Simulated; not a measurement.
Entries from a set of simulations; values are calculated unless marked as measured.

```xyz
1
Lattice="0.000 1.985 1.985 1.985 0.000 1.985 1.985 1.985 0.000" Properties=species:S:1:pos:R:3 pbc="T T T" subject="Doping Pt (Fm-3m) with electrons and holes" method="DFT PBE, scalar-relativistic, plane waves, PAW; PAW set soft_1" program="unnamed code" settings_of_one_run="cutoff 420 eV, 12×12×12 k-mesh, Methfessel-Paxton occupations, smearing width 0.2 eV, 20×20×20 scattering mesh, 4×4×4 q-mesh, PAW set soft 1" cost="12 runs, 12 min in all on 8 threads of AMD EPYC 7B13 (Zen 3), shared host (the runs of this entry)" notes="No spin–orbit coupling, which matters for Pt. The cell is held at the neutral lattice, and the background stands in for dopants, which would also scatter. In the run quoted no mode is imaginary at the wavevectors of the 4×4×4 mesh; wavevectors off that mesh are interpolated. Only scattering by harmonic phonons counts; impurities, grain boundaries and thermal expansion are left out." run="PBE, q 4×4×4, k 12×12×12, scattering 20×20×20" coupling_constant_lambda="0.616" log_mean_phonon_energy_omega_log="9.18 meV" states_at_the_fermi_level="1.09 states/eV/spin/cell" resistivity_at_300_k="9.92 μΩ cm" drude_plasma_energy="8.61 eV" resistivity_times_mean_free_path="3.67 × 10⁻¹⁶ Ω m²" hall_coefficient_at_300_k="-1.5 × 10⁻¹¹ m³/C" change_between_its_two_finest_scattering_meshes="λ 3 %, resistivity at 300 K 2 %" time_of_that_run="85 s" minus_0p2_electrons_a_cell_n_e_f_lambda_rho_300_k="1.12 states/eV a spin, 0.708, 10.8 μΩ cm" minus_0p15_electrons_a_cell_n_e_f_lambda_rho_300_k="1.11 states/eV a spin, 0.674, 10.7 μΩ cm" minus_0p1_electrons_a_cell_n_e_f_lambda_rho_300_k="1.11 states/eV a spin, 0.654, 10.4 μΩ cm" minus_0p05_electrons_a_cell_n_e_f_lambda_rho_300_k="1.13 states/eV a spin, 0.643, 10.2 μΩ cm" plus_0_electrons_a_cell_n_e_f_lambda_rho_300_k="1.09 states/eV a spin, 0.616, 9.92 μΩ cm" plus_0p05_electrons_a_cell_n_e_f_lambda_rho_300_k="0.991 states/eV a spin, 0.558, 9.46 μΩ cm" plus_0p1_electrons_a_cell_n_e_f_lambda_rho_300_k="1.02 states/eV a spin, 0.520, 8.89 μΩ cm" plus_0p15_electrons_a_cell_n_e_f_lambda_rho_300_k="0.898 states/eV a spin, 0.473, 8.27 μΩ cm" plus_0p2_electrons_a_cell_n_e_f_lambda_rho_300_k="0.829 states/eV a spin, 0.434, 7.68 μΩ cm"
Pt    0.000    0.000    0.000
```

[Logs are printed without paths, hosts, clocks, repeated set-up lines and the standing remarks that a program may print on its own settings, such as how far it seeks lower states.]

[Hosts, paths, dates, database ids (printed as entryN), source tags and the programs' standing remarks are cut or masked in the printed files.]
